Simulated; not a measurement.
# The substitutional impurity P_Zn in ZnS (F-43m) at charge +1, part 2 of 2

Aim: the structure, spin and electronic states of P_Zn in ZnS (F-43m) with charge +1. The model is a cell of 54 host atoms with 1 Zn taken out and 1 P put in.

Plane-wave PAW DFT, r2SCAN; relaxation and single points of a defect supercell at fixed charge in a uniform background.

So far: The starting structure; Geometry, r2SCAN.

### 3. Levels and charges at this geometry

Level of this step: plane-wave PAW DFT, r2SCAN; single point of a charged defect supercell on the structure relaxed with r2SCAN; PAW set soft_1.

The relaxed structure is kept and the sampling changed to a 2×2×2 shifted mesh. This run also reports how far each state near the gap is spread.

The sampling is now a 2×2×2 shifted mesh.

The input, qp1.point/input.yaml:

```yaml
crystal:
  checkpoint: "../qp1.relax.run"
  host: checkpoint
total_charge: 1
basis:
  ecutwfc: 500
  xc_grid: 2
hamiltonian:
  xc: r2scan
  pseudopotentials: { kind: paw, paw: { folder: soft_1 } }
kpoints:
  mp_grid: { grid: [2, 2, 2], shift: [0.5, 0.5, 0.5] }
scf:
  occupations: { method: fermi_dirac, width: 0.01 }
  max_iter: 80
output:
  forces: true
  eigenvalues: true
  charged_corrections:
    epsilon: 6.09
    static_epsilon: 9.21
    defect_position: [0.666667, 0.333333, 0.666667]
  eigenstates: { localisation: true }
  populations: true
  band_densities: [{ bands: [v1, v1] }, { bands: [c1, c1] }]
  write_density: true
  write_potential: true
  volumetric_format: npy
checkpoint:
  read: "../qp1.relax.run"
  write: "../qp1.point.run"
  compress: false
  write_wavefunctions: false
  write_every: 100000
```

Launch:

```sh
> dft run input.yaml --threads 4 --pin off --max-ram 15073MiB --backend cpu --events-out ev --progress --plain --runs-dir out
```

Numbers of over 12 decimals in the logs are rounded to 6 here.

What it wrote:

```text
[...]
crystal.checkpoint: the structure is that of <dir>, a `relax` run, at its step 7: its result, under r2scan at a charge of 1 e; 54 atoms read, 0 with a starting moment; crystal.structure_sha256 for this input is
[...]
Crystal: 54 atoms, lattice volume = 1057.178 Å³
Basis set: ecut = 500 eV, 26813 PW (Γ), exchange–correlation on 180×180×180 points (8 copies of the dense FFT grid, shifted against one another)
Bands: 293, of which v1, the nominal top of the filled ones, is band 239 counted from 1 (238 counted from 0)
Symmetry: 1 space group operations
[...]
k-points: 4 of 8 (time reversal used)
[...]
Stability of the state it starts from, as read at its close in the unpolarized treatment: not read negative (Ritz values of 1 − χ₀K, real part plus size of imaginary part, from 1.0 to 1.4, by its mixing steps under no symmetry)
[...]
SCF iter   8: F=-111739.460121 eV  HF=-111739.460121 eV  |F-HF|=5.93e-8  |Δ(HF+E_count)|=   1.09e-8  Δρ=2.32e-6  dr2=4.47e-8  dr2_τ=8.35e-10  ethr=2.09e-11  ⟨swp⟩=20.8  Hψ=13744  notcnv=0
SCF 1 converged in 8 iterations: F = -111739.460121 eV  dr2 = 4.47e-8
[...]
SCF converged after 8 iterations
Free energy (F): -111739.460121 eV
[...]
Internal energy: -111739.460121 eV  (E = F + TS)
E sigma→0 (E₀):  -111739.460121 eV
Fermi energy:    7.253925 eV
[...]
--- Forces (eV/Å), atoms counted from 1 ---
  atom   1  Zn     0.02905189     0.02095789     0.02925379
  atom   2  S     -0.00476148    -0.05522713    -0.00693512
  [... 8 atoms left out ...]
  atom  11  Zn     0.01378304     0.00889983     0.00754116
  [... 10 atoms left out ...]
  atom  22  S     -0.19554841    -0.20170801    -0.20358778
  [... 1 atom left out ...]
  atom  24  S      0.07786330     0.08071080    -0.06128372
  [... 3 atoms left out ...]
  atom  28  S      0.06970676    -0.05106069     0.08237687
  atom  29  Zn    -0.00718863     0.05330010     0.05251105
  [... 10 atoms left out ...]
  atom  40  S     -0.04364022     0.07177519     0.08088895
  atom  41  Zn     0.05164222    -0.00637365     0.05100031
  [... 1 atom left out ...]
  atom  43  Zn     0.00654210     0.00797964     0.01732807
  [... 1 atom left out ...]
  atom  45  Zn     0.05207590     0.05149472    -0.00664806
  [... 1 atom left out ...]
  atom  47  P      0.02424096     0.03030247     0.03386762
  [... 7 atoms left out ...]
  max |Σ_I F_I| component: 2.72e-4 eV/Å
--- Charged-cell corrections in eV (Makov–Payne, q = +1.000 e, ε = 6.090 of the electrons, 9.210 with the ions) ---
[...]
E_corr1          = +0.335193  (monopole, q²α_M/2εL)
  F Makov-Payne    = n/a  (the rows are of the electrons' constant alone; dft place-levels tells what screens the charge)
[...]
--- Band table (eV) ---
[...]
[... further k-points left out ...]
--- Löwdin populations: 54 sites ---
  site symbol       q [e]
     0     Zn     10.6709
     1      S      7.1170
  [... 8 atoms left out ...]
    10     Zn     10.6759
  [... 10 atoms left out ...]
    21      S      6.6597
  [... 1 atom left out ...]
    23      S      6.8123
  [... 3 atoms left out ...]
    27      S      6.8267
    28     Zn     10.6796
  [... 10 atoms left out ...]
    39      S      6.8348
    40     Zn     10.6796
  [... 1 atom left out ...]
    42     Zn     10.6764
  [... 1 atom left out ...]
    44     Zn     10.6799
  [... 1 atom left out ...]
    46      P      4.5715
  [... 7 atoms left out ...]
  spilling = 0.010484 (of n_electrons = 478.000000)
--- Band densities, each state counted as filled ---
  window                                       electrons  max residual (eV)  cut levels
  bands: [v1, v1]                               2.000000             2.6e-9           0
  bands: [c1, c1]                               2.000000             3.1e-4           0
```

Run time: 3.3 min. Hardware: 4 threads of Arm Neoverse V1, shared host; peak memory 7 GiB.

Under r2SCAN at a 2×2×2 shifted mesh the largest force component on this structure is 0.20 eV/Å, so it isn't at rest in these settings.

States next to the filling edge at the first k-point, on the run's own zero (eigenstates.tsv). The participation number counts the atoms that a state is spread over, of 54; bands count from 0.

| spin | band | energy (eV) | occupation | participation | largest share on | share |
| --- | --- | --- | --- | --- | --- | --- |
| both | 233 | 5.011 | 2.00 | 38.2 | S48 | 0.04 |
| both | 234 | 5.067 | 2.00 | 40.5 | S44 | 0.04 |
| both | 235 | 5.067 | 2.00 | 40.6 | S44 | 0.04 |
| both | 236 | 5.494 | 2.00 | 38.3 | S18 | 0.04 |
| both | 237 | 5.495 | 2.00 | 38.5 | S50 | 0.04 |
| both | 238 | 5.958 | 2.00 | 7.3 | S40 | 0.19 |
| both | 239 | 8.163 | 0.00 | 5.2 | P47 | 0.39 |
| both | 240 | 8.202 | 0.00 | 5.1 | P47 | 0.39 |
| both | 241 | 8.344 | 0.00 | 6.2 | P47 | 0.34 |
| both | 242 | 8.849 | 0.00 | 50.2 | S22 | 0.04 |
| both | 243 | 9.541 | 0.00 | 45.6 | Zn45 | 0.03 |

Under r2SCAN at the first k-point of a 2×2×2 shifted mesh, the highest filled state is spread over 7 of 54 atoms, and the lowest empty one, 2.21 eV above it, is spread over 5 of 54 atoms.

Valence electrons by atom (Löwdin), nearest atoms first, with the excess over far atoms of the same element, which can also hold differences between inequivalent host sites (the log counts sites from 0):

| atom | distance from the centre (Å) | electrons | excess |
| --- | --- | --- | --- |
| P47 | 0.20 | 4.572 | - |
| S22 | 2.01 | 6.660 | -0.462 |
| S24 | 2.46 | 6.812 | -0.309 |
| S28 | 2.48 | 6.827 | -0.295 |
| S40 | 2.49 | 6.835 | -0.287 |
| Zn41 | 3.80 | 10.680 | 0.009 |
| Zn45 | 3.81 | 10.680 | 0.009 |
| Zn29 | 3.81 | 10.680 | 0.009 |

Smooth density of the highest filled band in the ac plane at fractional y = 0.333, through the centre, with atoms of Zn and P within 0.45 Å of it.

Values in Å⁻³, 13 rows by 16 columns, each cell a mean:
```
0.00 0.00 0.00 0.00 0.00 0.01 0.00 0.00 0.00 0.00 0.00 0.00 0.00 0.00 0.00 0.00
0.00 0.00 0.00 0.00 0.00 0.00 0.00 0.00 0.03 0.04 0.01 0.00 0.00 0.00 0.00 0.00
0.00 0.00 0.00 0.00 0.00 0.00 0.00 0.00 0.01 0.01 0.01 0.01 0.00 0.00 0.00 0.00
0.00 0.00 0.00 0.00 0.00 0.00 0.00 0.00 0.00 0.02 0.07 0.11 0.02 0.00 0.00 0.00
0.01 0.00 0.00 0.00 0.00 0.00 0.00 0.00 0.01 0.01 0.02 0.07 0.04 0.01 0.01 0.00
0.00 0.00 0.00 0.00 0.00 0.00 0.00 0.00 0.00 0.02 0.01 0.01 0.01 0.03 0.04 0.00
0.00 0.00 0.00 0.00 0.00 0.00 0.00 0.00 0.00 0.00 0.00 0.00 0.00 0.01 0.02 0.00
0.00 0.00 0.00 0.00 0.00 0.00 0.00 0.00 0.00 0.00 0.00 0.00 0.00 0.00 0.00 0.00
0.02 0.00 0.00 0.00 0.00 0.00 0.00 0.00 0.00 0.00 0.00 0.00 0.00 0.00 0.00 0.01
0.00 0.00 0.00 0.00 0.00 0.00 0.00 0.00 0.00 0.00 0.00 0.00 0.00 0.00 0.00 0.00
0.00 0.00 0.00 0.00 0.00 0.00 0.00 0.00 0.00 0.00 0.00 0.00 0.00 0.00 0.00 0.00
0.00 0.00 0.00 0.00 0.00 0.00 0.00 0.00 0.00 0.00 0.00 0.00 0.00 0.00 0.00 0.00
0.00 0.00 0.00 0.00 0.00 0.01 0.00 0.00 0.00 0.00 0.01 0.00 0.00 0.00 0.00 0.00
```
Columns run along a (11.4 Å), rows up along c (11.4 Å). Atoms in or near the plane, at fractional coordinates: Zn at (0.00, 0.00), Zn at (0.01, 0.32), Zn at (0.00, 0.66), Zn at (0.32, 0.00), Zn at (0.33, 0.33), Zn at (0.33, 0.67), Zn at (0.66, 0.00), Zn at (0.67, 0.33), P at (0.67, 0.67).

Smooth density of the lowest empty band in the ac plane at fractional y = 0.333, through the centre, with atoms of Zn and P within 0.45 Å of it.

Ten steps, logarithmic in the rise over the least value, from '0' (0.00 Å⁻³) to '9' (0.17 Å⁻³), each cell a mean:
```
10000000002322333210021000000000
00000000000011233331000000000000
00000000000000024554210000000000
00000000000000123444311000000000
00000000000000134555322210000000
00000000000000135788755431000000
00000000001110025799976643100001
32000000014422113579866764111003
32100010012323332356668875233101
11100011001223444444468985355410
22210011100123344444346775456521
33211000100012233333223444345432
33221000000001122333210122112222
33321000000000112233220000000012
22221000000000001222221000000012
42110000000000000111243100000013
43100000000000000000122000000001
01000111000000000110000000000000
00000122100000000111000000000000
00000011100000000000000000000000
00000000001111110000000000000000
00000000012222211110000000000000
00000000022233222210110000000000
10000000024323332211242000000001
```
Columns run along a (11.4 Å), rows up along c (11.4 Å). Atoms in or near the plane, at fractional coordinates: Zn at (0.00, 0.00), Zn at (0.01, 0.32), Zn at (0.00, 0.66), Zn at (0.32, 0.00), Zn at (0.33, 0.33), Zn at (0.33, 0.67), Zn at (0.66, 0.00), Zn at (0.67, 0.33), P at (0.67, 0.67).

Valence density in the ac plane at fractional y = 0.333, through the centre, with atoms of Zn and P within 0.45 Å of it. It is the smooth field of the valence electrons, not physical close to the nuclei.

Ten steps, logarithmic in the rise over the least value, from '_' (0 e/Å³) to '@' (31 e/Å³), each cell a mean:
```
%%**--............==####==::............==####==............--**
----::....::::::::..::--::......::::::....::--::....::::::::..::
....____....::::::....________..::::::....________....::::::::..
__________....::::....__________....::....____________..::::::..
______________........____________..........____________........
..____________....::::..____________..::::::..____________......
==::__________..--++**==..__________..::::::::..__________..--++
@@**::..______..::**@@%%==..____......::::__..::....______..==%%
%%##==............--**##++::....::::::::::::..::::..........::**
----::....::::::::..::::::......::::::::::::::::................
......__....::::::::..__________..::--::::....____......::::::..
__________....::::::..____________..::::::..__________....::::..
______________........______________........____________........
..______________..::....______________......______________......
--..__________..::==**==..__________..::==++--..__________..--==
@@**::________..::**@@%%++..________..::**@@%%==..________..==%%
@@##==............--##%%**::............==%%%%++::..........::**
--==--....::::::::..::----::....::::::::..::----::..::::::::..::
............::::::......______..::::::::..............::::::::..
__________....::::::..__________....::::....__________..::::::..
______________........____________..........____________........
..____________....::..______________....::..______________......
==..__________..--++**--..__________..--++++--..__________::==++
@@++..________..--##@@%%--..________..--%%@@##--..________::++@@
```
Columns run along a (11.4 Å), rows up along c (11.4 Å). Atoms in or near the plane, at fractional coordinates: Zn at (0.00, 0.00), Zn at (0.01, 0.32), Zn at (0.00, 0.66), Zn at (0.32, 0.00), Zn at (0.33, 0.33), Zn at (0.33, 0.67), Zn at (0.66, 0.00), Zn at (0.67, 0.33), P at (0.67, 0.67).

From the caveats of place-levels on the r2SCAN run of this state at a 2×2×2 shifted mesh, each cut to its opening words:

- charge +1: its sublattices stand up to 0.0081 Å off the host's, which by the two runs' forces adds about +0.01 eV to its energy against the host's, and moves the band [...]

### 4. Results

| Property | Result |
| --- | --- |
| charge | +1 |
| total moment | none, the run has no spin polarisation |
| energy gained in the first finished relaxation of this state as set up | 0.85 eV, from the randomly displaced start |
| largest displacement from the ideal sites | 0.33 Å |
| neighbours of P47 | S 2.21, S 2.40, S 2.43, S 2.44, Zn 3.68, Zn 3.68, Zn 3.68 Å |
| correction by place-levels, image charge and alignment (r2SCAN) | 0.20 eV |
| move of P47 off its site | 0.20 Å |
| highest filled state at the first k-point | spread over 7 of 54 atoms |
| lowest empty state at the first k-point | 2.21 eV above it, spread over 5 of 54 atoms |

At charge +1 the cell relaxes by 0.85 eV from its start (a figure that depends in part on that start) in its first finished relaxation; after the last one (r2SCAN) atoms stand up to 0.33 Å from the ideal sites; at the first k-point the highest filled state is spread over 7 of 54 atoms and the lowest empty one lies 2.21 eV above it. place-levels (r2SCAN) holds charge +1 at 0 μB, and puts (+2/+1) at 0.36 eV and (+1/0) at 1.35 eV above the valence top, with a gap of 2.70 eV. The energy fell by 0.854 eV from the randomly displaced start; against the sites as typed, S22 ends farthest off, by 0.33 Å, once the mean shift is taken out. Against a neutral run at the same places, place-levels reads the difference in charge as narrow (1.08 Å where it is widest against the cell, wide from 1.62 Å); the carrier so read can be that of either run. Limits: r2SCAN makes the gap too small and tends to spread out bound carriers; force components of up to 0.20 eV/Å remain in a run at the final settings.

[Logs are printed without paths, hosts, clocks, repeated set-up lines and the standing remarks that a program may print on its own settings, such as how far it seeks lower states.]

[Hosts, paths, dates, database ids (printed as entryN), source tags and the programs' standing remarks are cut or masked in the printed files.]

[A defect's name tells the site on which it was built; relaxed atoms can leave that site.]

[For some hosts the program warned that the k-mesh of the response run may be too coarse for force constants and the static dielectric constant; such warnings are not shown here.]
